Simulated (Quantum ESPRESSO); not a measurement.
# Strain and the band edges of HfO2, part 2 of 3

Aim: how do the band edges of HfO2 move and split under small strains?

Quantum ESPRESSO 7.5; DFT LDA, scalar-relativistic, plane waves, PseudoDojo norm-conserving pseudopotentials.

So far. Step 3 (Effective masses): The refined gap is 3.560 eV, within a few meV of the value on the ground-state mesh. Spin–orbit coupling is left out, and with these heavy atoms it can move the edges and change the masses. Step 6 (Ground state of the strained cell: uniform, -1 %): The run ends at a pressure of -15.76 GPa.

**8. Ground state of the strained cell: along z, +1 %**

A stretch along z lowers the symmetry: it can split degenerate edges and shift valleys on the z axis against those on x and y.

The cell differs from the one that the last finished run ended in (a 3.581 → 3.635 Å, b 3.581 → 3.635 Å, c 3.581 → 3.617 Å, γ 60.0 → 59.7°).

Contents of scf.in:

```
 &control
    calculation='scf',
    prefix='x',
    outdir='./tmp',
    pseudo_dir='./pseudo',
    tprnfor=.true.,
    tstress=.true.,
 /
 &system
    ibrav=0,
    nat=3,
    ntyp=2,
    ecutwfc=84.0,
    occupations='fixed',
    nbnd=14,
 /
 &electrons
    conv_thr=1.0d-10,
    mixing_beta=0.7,
    electron_maxstep=100,
 /
ATOMIC_SPECIES
 Hf    178.4900  Hf.upf
 O      15.9990  O.upf
CELL_PARAMETERS angstrom
     0.000000000    2.557500000    2.583075000
     2.557500000    0.000000000    2.583075000
     2.557500000    2.557500000    0.000000000
ATOMIC_POSITIONS crystal
 Hf     0.000000000   0.000000000   0.000000000
 O      0.250000000   0.250000000   0.250000000
 O      0.750000000   0.750000000   0.750000000
K_POINTS automatic
 6 6 6 0 0 0
```

On the command line:

```
$ OMP_NUM_THREADS=1 mpirun -n 4 pw.x -nk 4 -in scf.in > scf.out
```

Log:

```text
[banner, memory and clock lines left out]
Program PWSCF v.7.5

     Message from routine setup:
     using ibrav=0 with symmetry is DISCOURAGED, use correct ibrav instead

     G-vector sticks info

     bravais-lattice index     =            0
     lattice parameter (alat)  =       6.8691  a.u.
     unit-cell volume          =     228.0315 (a.u.)^3
     number of atoms/cell      =            3
     number of atomic types    =            2
     number of electrons       =        24.00
[...]
atom    3 type  2   force =     0.00000000   -0.00000000   -0.00000000

     Total force =     0.000000     Total SCF correction =     0.000000

     Computing stress (Cartesian axis) and pressure

          total   stress  (Ry/bohr**3)                   (kbar)     P=     -239.42
[...]
-0.00000000  -0.00152571   0.00000000           -0.00     -224.44        0.00
   0.00000000   0.00000000  -0.00183124            0.00        0.00     -269.38

     XML data file, charge density, pseudopotentials, collected wavefunctions
[key lines of the parts left out:]
!    total energy              =    -179.40125661 Ry
convergence has been achieved in  24 iterations
```

Elapsed: 16 s, on 4 MPI ranks of Intel Xeon 6975P-C (Granite Rapids), shared host; peak memory 0.39 GiB; 61 s of CPU time.

The run ends at a pressure of -23.94 GPa.

**9. Strained cell: along z, +1 %**

Contents of bands.in:

```
 &control
  verbosity = 'high'
    calculation='bands',
    prefix='x',
    outdir='./tmp',
    pseudo_dir='./pseudo',
 /
 &system
  nbnd = 19
    ibrav=0,
    nat=3,
    ntyp=2,
    ecutwfc=84.0,
    occupations='fixed',
 /
 &electrons
  diago_full_acc = .true.
  diago_thr_init = 1.0d-9
    conv_thr=1.0d-10,
    mixing_beta=0.7,
    electron_maxstep=100,
 /
ATOMIC_SPECIES
 Hf    178.4900  Hf.upf
 O      15.9990  O.upf
CELL_PARAMETERS angstrom
     0.000000000    2.557500000    2.583075000
     2.557500000    0.000000000    2.583075000
     2.557500000    2.557500000    0.000000000
ATOMIC_POSITIONS crystal
 Hf     0.000000000   0.000000000   0.000000000
 O      0.250000000   0.250000000   0.250000000
 O      0.750000000   0.750000000   0.750000000
K_POINTS crystal
 13
   0.000000000  0.500000000  0.500000000 1
   0.500000000  0.000000000  0.500000000 1
   0.500000000  0.500000000  0.000000000 1
   0.000000000  0.000000000  0.000000000 1
   0.000000000 -0.256500039  0.256500039 1
  -0.256500039  0.000000000  0.256500039 1
  -0.256500039  0.256500039  0.000000000 1
  -0.256500039  0.486999923 -0.256500039 1
  -0.256500039 -0.256500039  0.486999923 1
   0.486999923 -0.256500039 -0.256500039 1
   0.000000000  0.500000000  0.500000000 1
   0.500000000  0.000000000  0.500000000 1
   0.500000000  0.500000000  0.000000000 1
```

On the command line:

```
$ OMP_NUM_THREADS=1 mpirun -n 4 pw.x -nk 4 -in bands.in > bands.out
```

Log:

```text
[banner, memory and clock lines left out]
Program PWSCF v.7.5

     Atomic positions and unit cell read from directory:
     ./tmp/x.save/

     Message from routine setup:
     using ibrav=0 with symmetry is DISCOURAGED, use correct ibrav instead

     G-vector sticks info

     bravais-lattice index     =            0
     lattice parameter (alat)  =       6.8691  a.u.
     unit-cell volume          =     228.0315 (a.u.)^3
     number of atoms/cell      =            3
     number of atomic types    =            2
     number of electrons       =        24.00
[...]
19.2123  23.9626  24.4408

          k = 0.0000 0.0000 0.7036 (  2978 PWs)   bands (ev):

[...]
19.1153  23.9887  24.2974

          k = 0.0000 0.0000 0.0000 (  2939 PWs)   bands (ev):

[...]
21.3006  21.3006  24.9339

     [... levels at further points cut ...]
          k = 0.0000 0.0000 0.7036 (  2978 PWs)   bands (ev):

   -49.8560 -18.7310 -18.4508 -18.4508  -5.0829  -4.8211   5.0130   7.9615
     7.9615   9.8827   9.8827  11.2857  14.8881  16.5637  17.5688  19.1153
    19.1153  23.9887  24.2974

     XML data file, pseudopotentials, collected wavefunctions
```

The job ended after 2.6 s (4 MPI ranks; peak memory 0.39 GiB; 9.1 s of CPU time).

From the highest filled level of the list; bands 1 to 12 are filled. Levels at the listed points:

```
     k1       k2       k3  band 10 (eV)  band 11 (eV)  band 12 (eV)  band 13 (eV)  band 14 (eV)  band 15 (eV)
      0      0.5      0.5        -1.637        -1.465             0         3.494         5.178         6.327
    0.5        0      0.5        -1.637        -1.465             0         3.494         5.178         6.327
    0.5      0.5        0        -1.506        -1.506        -0.103         3.499         5.175          6.18
      0        0        0       -0.7187       -0.5896       -0.5896         3.574          3.68         5.379
      0  -0.2565   0.2565        -2.821        -1.962       -0.7266         4.031         4.953             7
-0.2565        0   0.2565        -2.821        -1.962       -0.7266         4.031         4.953             7
-0.2565   0.2565        0        -2.787        -1.984       -0.8383         4.114          4.94         6.862
-0.2565    0.487  -0.2565        -2.821        -1.962       -0.7266         4.031         4.953             7
-0.2565  -0.2565    0.487        -2.787        -1.984       -0.8383         4.114          4.94         6.862
  0.487  -0.2565  -0.2565        -2.821        -1.962       -0.7266         4.031         4.953             7
      0      0.5      0.5        -1.637        -1.465             0         3.494         5.178         6.327
    0.5        0      0.5        -1.637        -1.465             0         3.494         5.178         6.327
    0.5      0.5        0        -1.506        -1.506        -0.103         3.499         5.175          6.18
```

**10. Ground state of the strained cell: along z, -1 %**

The same strain reversed: the difference of the two runs gives the linear term.

The cell differs from the one that the last finished run ended in (a 3.635 → 3.599 Å, b 3.635 → 3.599 Å, α 60.2 → 59.8°, β 60.2 → 59.8°, γ 59.7 → 60.3°).

Changes to scf.in since step 8:

```diff
@@ -25,4 +25,4 @@
 CELL_PARAMETERS angstrom
-     0.000000000    2.557500000    2.583075000
-     2.557500000    0.000000000    2.583075000
+     0.000000000    2.557500000    2.531925000
+     2.557500000    0.000000000    2.531925000
      2.557500000    2.557500000    0.000000000
```

On the command line:

```
$ OMP_NUM_THREADS=1 mpirun -n 4 pw.x -nk 4 -in scf.in > scf.out
```

Log:

```text
[banner, memory and clock lines left out]
Program PWSCF v.7.5

     Message from routine setup:
     using ibrav=0 with symmetry is DISCOURAGED, use correct ibrav instead

     G-vector sticks info

     bravais-lattice index     =            0
     lattice parameter (alat)  =       6.8008  a.u.
     unit-cell volume          =     223.5161 (a.u.)^3
     number of atoms/cell      =            3
     number of atomic types    =            2
     number of electrons       =        24.00
[...]
atom    3 type  2   force =     0.00000000    0.00000000    0.00000000

     Total force =     0.000000     Total SCF correction =     0.000000

     Computing stress (Cartesian axis) and pressure

          total   stress  (Ry/bohr**3)                   (kbar)     P=     -200.53
[...]
-0.00000000  -0.00146853   0.00000000           -0.00     -216.03        0.00
   0.00000000   0.00000000  -0.00115253            0.00        0.00     -169.54

     XML data file, charge density, pseudopotentials, collected wavefunctions
[key lines of the parts left out:]
!    total energy              =    -179.40800238 Ry
convergence has been achieved in  29 iterations
```

Elapsed: 14 s, on 4 MPI ranks; peak memory 0.39 GiB.

The run ends at a pressure of -20.05 GPa.

**11. Strained cell: along z, -1 %**

Changes to bands.in since step 9:

```diff
@@ -26,4 +26,4 @@
 CELL_PARAMETERS angstrom
-     0.000000000    2.557500000    2.583075000
-     2.557500000    0.000000000    2.583075000
+     0.000000000    2.557500000    2.531925000
+     2.557500000    0.000000000    2.531925000
      2.557500000    2.557500000    0.000000000
```

On the command line:

```
$ OMP_NUM_THREADS=1 mpirun -n 4 pw.x -nk 4 -in bands.in > bands.out
```

Log:

```text
[banner, memory and clock lines left out]
Program PWSCF v.7.5

     Atomic positions and unit cell read from directory:
     ./tmp/x.save/

     Message from routine setup:
     using ibrav=0 with symmetry is DISCOURAGED, use correct ibrav instead

     G-vector sticks info

     bravais-lattice index     =            0
     lattice parameter (alat)  =       6.8008  a.u.
     unit-cell volume          =     223.5161 (a.u.)^3
     number of atoms/cell      =            3
     number of atomic types    =            2
     number of electrons       =        24.00
[...]
19.6706  24.5428  24.9335

          k = 0.0000 0.0000 0.7107 (  2938 PWs)   bands (ev):

[...]
19.6931  24.5297  25.0833

          k = 0.0000 0.0000 0.0000 (  2873 PWs)   bands (ev):

[...]
21.8583  21.8727  25.4358

     [... levels at further points cut ...]
          k = 0.0000 0.0000 0.7107 (  2938 PWs)   bands (ev):

   -49.4260 -18.3609 -18.0490 -18.0490  -4.9118  -4.4551   5.2187   8.2234
     8.2234  10.1118  10.1118  11.7492  15.2612  16.9919  18.2705  19.6931
    19.6931  24.5297  25.0833

     XML data file, pseudopotentials, collected wavefunctions
```

Run time: 2.5 s. Hardware: 4 MPI ranks; peak memory 0.39 GiB; 8.9 s of CPU time.

From the highest filled level of the list; bands 1 to 12 are filled. Levels at the listed points:

```
     k1       k2       k3  band 10 (eV)  band 11 (eV)  band 12 (eV)  band 13 (eV)  band 14 (eV)  band 15 (eV)
      0      0.5      0.5         -1.68        -1.503       -0.1068         3.511         5.246          6.37
    0.5        0      0.5         -1.68        -1.503       -0.1068         3.511         5.246          6.37
    0.5      0.5        0        -1.637        -1.637             0         3.512         5.243         6.521
      0        0        0       -0.7236       -0.7236         -0.59         3.588         3.687         5.503
      0  -0.2565   0.2565        -2.889        -2.042       -0.8455          4.11         5.006         7.022
-0.2565        0   0.2565        -2.889        -2.042       -0.8455          4.11         5.006         7.022
-0.2565   0.2565        0        -2.926        -2.021       -0.7293         4.025          5.02         7.165
-0.2565    0.487  -0.2565        -2.889        -2.042       -0.8455          4.11         5.006         7.022
-0.2565  -0.2565    0.487        -2.926        -2.021       -0.7293         4.025          5.02         7.165
  0.487  -0.2565  -0.2565        -2.889        -2.042       -0.8455          4.11         5.006         7.022
      0      0.5      0.5         -1.68        -1.503       -0.1068         3.511         5.246          6.37
    0.5        0      0.5         -1.68        -1.503       -0.1068         3.511         5.246          6.37
    0.5      0.5        0        -1.637        -1.637             0         3.512         5.243         6.521
```

**12. Ground state of the strained cell: shear along [111], +1 %**

A shear along [111] gives the trigonal potential and C44. The ions follow it, since the sublattices can shift against each other.

The cell differs from the one that the last finished run ended in (a 3.599 → 3.653 Å, b 3.599 → 3.653 Å, c 3.617 → 3.653 Å, α 59.8 → 58.7°, β 59.8 → 58.7°, γ 60.3 → 58.7°).

Contents of relax.in:

```
 &control
    calculation='relax',
    prefix='x',
    outdir='./tmp',
    pseudo_dir='./pseudo',
    tprnfor=.true.,
    tstress=.true.,
    forc_conv_thr=1.5d-04,
    etot_conv_thr=1.0d-06,
    nstep=40,
 /
 &system
    ibrav=0,
    nat=3,
    ntyp=2,
    ecutwfc=84.0,
    occupations='fixed',
    nbnd=14,
 /
 &electrons
    conv_thr=1.0d-10,
    mixing_beta=0.7,
    electron_maxstep=100,
 /
 &ions
 /
ATOMIC_SPECIES
 Hf    178.4900  Hf.upf
 O      15.9990  O.upf
CELL_PARAMETERS angstrom
     0.051150000    2.583075000    2.583075000
     2.583075000    0.051150000    2.583075000
     2.583075000    2.583075000    0.051150000
ATOMIC_POSITIONS crystal
 Hf     0.000000000   0.000000000   0.000000000
 O      0.250000000   0.250000000   0.250000000
 O      0.750000000   0.750000000   0.750000000
K_POINTS automatic
 6 6 6 0 0 0
```

On the command line:

```
$ OMP_NUM_THREADS=1 mpirun -n 4 pw.x -nk 4 -in relax.in > relax.out
```

Log:

```text
[banner, memory and clock lines left out]
Program PWSCF v.7.5

     Message from routine setup:
     using ibrav=0 with symmetry is DISCOURAGED, use correct ibrav instead

     G-vector sticks info

     bravais-lattice index     =            0
     lattice parameter (alat)  =       6.9039  a.u.
     unit-cell volume          =     225.7065 (a.u.)^3
     number of atoms/cell      =            3
     number of atomic types    =            2
     number of electrons       =        24.00
[...]
bfgs converged in   5 scf cycles and   4 bfgs steps
     (criteria: energy <  1.0E-06 Ry, force <  1.5E-04 Ry/Bohr)

     End of BFGS Geometry Optimization

     Final energy             =    -179.4046051737 Ry

     File ./tmp/x.bfgs deleted, as requested
Begin final coordinates

ATOMIC_POSITIONS (crystal)
[...]
O                0.2492438005        0.2492438005        0.2492438005
O                0.7507561995        0.7507561995        0.7507561995
End final coordinates

     XML data file, charge density, pseudopotentials, collected wavefunctions
[key lines of the parts left out:]
!    total energy              =    -179.40460517 Ry
convergence has been achieved in   3 iterations
```

Wall time 35 s (4 MPI ranks); peak memory 0.39 GiB.

The relaxation ends 0.2 meV an atom lower, with a largest force of 1.4e-4 eV/Å.

**13. Strained cell: shear along [111], +1 %**

Changes to bands.in since step 11:

```diff
@@ -22,3 +22,3 @@
  /
-ATOMIC_SPECIES
+ ATOMIC_SPECIES
  Hf    178.4900  Hf.upf
@@ -26,9 +26,9 @@
 CELL_PARAMETERS angstrom
-     0.000000000    2.557500000    2.531925000
-     2.557500000    0.000000000    2.531925000
-     2.557500000    2.557500000    0.000000000
+     0.051150000    2.583075000    2.583075000
+     2.583075000    0.051150000    2.583075000
+     2.583075000    2.583075000    0.051150000
 ATOMIC_POSITIONS crystal
  Hf     0.000000000   0.000000000   0.000000000
- O      0.250000000   0.250000000   0.250000000
- O      0.750000000   0.750000000   0.750000000
+ O      0.249243800   0.249243800   0.249243800
+ O      0.750756200   0.750756200   0.750756200
 K_POINTS crystal
```

On the command line:

```
$ OMP_NUM_THREADS=1 mpirun -n 4 pw.x -nk 4 -in bands.in > bands.out
```

Log:

```text
[banner, memory and clock lines left out]
Program PWSCF v.7.5

     Atomic positions and unit cell read from directory:
     ./tmp/x.save/

     Message from routine setup:
     using ibrav=0 with symmetry is DISCOURAGED, use correct ibrav instead

     G-vector sticks info

     bravais-lattice index     =            0
     lattice parameter (alat)  =       6.9039  a.u.
     unit-cell volume          =     225.7065 (a.u.)^3
     number of atoms/cell      =            3
     number of atomic types    =            2
     number of electrons       =        24.00
[...]
19.5722  24.2345  24.7096

          k =-0.0071-0.0071 0.7144 (  2938 PWs)   bands (ev):

[...]
19.5722  24.2345  24.7096

          k = 0.0000 0.0000 0.0000 (  2915 PWs)   bands (ev):

[...]
21.6634  21.6634  24.7123

     [... levels at further points cut ...]
          k =-0.0071-0.0071 0.7144 (  2938 PWs)   bands (ev):

   -49.6352 -18.5448 -18.2498 -18.2390  -5.0001  -4.6362   5.1173   8.0274
     8.1642   9.8821  10.1057  11.5128  15.0808  16.7912  17.8740  19.2966
    19.5722  24.2345  24.7096

     XML data file, pseudopotentials, collected wavefunctions
```

Wall time 2.8 s (4 MPI ranks); peak memory 0.39 GiB; 10 s of CPU time.

From the highest filled level of the list; bands 1 to 12 are filled. Levels at the listed points:

```
     k1       k2       k3  band 10 (eV)  band 11 (eV)  band 12 (eV)  band 13 (eV)  band 14 (eV)  band 15 (eV)
      0      0.5      0.5        -1.631        -1.407             0         3.568         5.278         6.361
    0.5        0      0.5        -1.631        -1.407             0         3.568         5.278         6.361
    0.5      0.5        0        -1.631        -1.407             0         3.568         5.278         6.361
      0        0        0       -0.6188       -0.6188       -0.5611         3.698         3.698         5.493
      0  -0.2565   0.2565        -2.858         -1.93       -0.7752         4.202          5.02         7.083
-0.2565        0   0.2565        -2.858         -1.93       -0.7752         4.202          5.02         7.083
-0.2565   0.2565        0        -2.858         -1.93       -0.7752         4.202          5.02         7.083
-0.2565    0.487  -0.2565        -2.739        -1.964       -0.6934         4.072         5.066         7.024
-0.2565  -0.2565    0.487        -2.739        -1.964       -0.6934         4.072         5.066         7.024
  0.487  -0.2565  -0.2565        -2.739        -1.964       -0.6934         4.072         5.066         7.024
      0      0.5      0.5        -1.631        -1.407             0         3.568         5.278         6.361
    0.5        0      0.5        -1.631        -1.407             0         3.568         5.278         6.361
    0.5      0.5        0        -1.631        -1.407             0         3.568         5.278         6.361
```

**14. Ground state of the strained cell: shear along [111], -1 %**

The opposite sign, so that central differences cancel the even orders.

The cell differs from the one that the last finished run ended in (a 3.653 → 3.581 Å, b 3.653 → 3.581 Å, c 3.653 → 3.581 Å, α 58.7 → 61.3°, β 58.7 → 61.3°, γ 58.7 → 61.3°).

Changes to relax.in since step 12:

```diff
@@ -30,5 +30,5 @@
 CELL_PARAMETERS angstrom
-     0.051150000    2.583075000    2.583075000
-     2.583075000    0.051150000    2.583075000
-     2.583075000    2.583075000    0.051150000
+    -0.051150000    2.531925000    2.531925000
+     2.531925000   -0.051150000    2.531925000
+     2.531925000    2.531925000   -0.051150000
 ATOMIC_POSITIONS crystal
```

On the command line:

```
$ OMP_NUM_THREADS=1 mpirun -n 4 pw.x -nk 4 -in relax.in > relax.out
```

Log:

```text
[banner, memory and clock lines left out]
Program PWSCF v.7.5

     Message from routine setup:
     using ibrav=0 with symmetry is DISCOURAGED, use correct ibrav instead

     G-vector sticks info

     bravais-lattice index     =            0
     lattice parameter (alat)  =       6.7672  a.u.
     unit-cell volume          =     225.7056 (a.u.)^3
     number of atoms/cell      =            3
     number of atomic types    =            2
     number of electrons       =        24.00
[...]
bfgs converged in   5 scf cycles and   4 bfgs steps
     (criteria: energy <  1.0E-06 Ry, force <  1.5E-04 Ry/Bohr)

     End of BFGS Geometry Optimization

     Final energy             =    -179.4045614451 Ry

     File ./tmp/x.bfgs deleted, as requested
Begin final coordinates

ATOMIC_POSITIONS (crystal)
[...]
O                0.2511018911        0.2511018911        0.2511018911
O                0.7488981089        0.7488981089        0.7488981089
End final coordinates

     XML data file, charge density, pseudopotentials, collected wavefunctions
[key lines of the parts left out:]
!    total energy              =    -179.40456145 Ry
convergence has been achieved in   3 iterations
```

Elapsed: 23 s, on 4 MPI ranks; peak memory 0.39 GiB.

The relaxation ends 0.5 meV an atom lower, with a largest force of 2.3e-4 eV/Å.

(Continued in part 3 of 3.)

[Launcher and loader lines and one remark on files are left out of these logs.]

[Logs are printed without paths, hosts, clocks, repeated set-up lines and the standing remarks that a program may print on its own settings, such as how far it seeks lower states.]

[Hosts, paths, dates, database ids (printed as entryN), source tags and the programs' standing remarks are cut or masked in the printed files.]
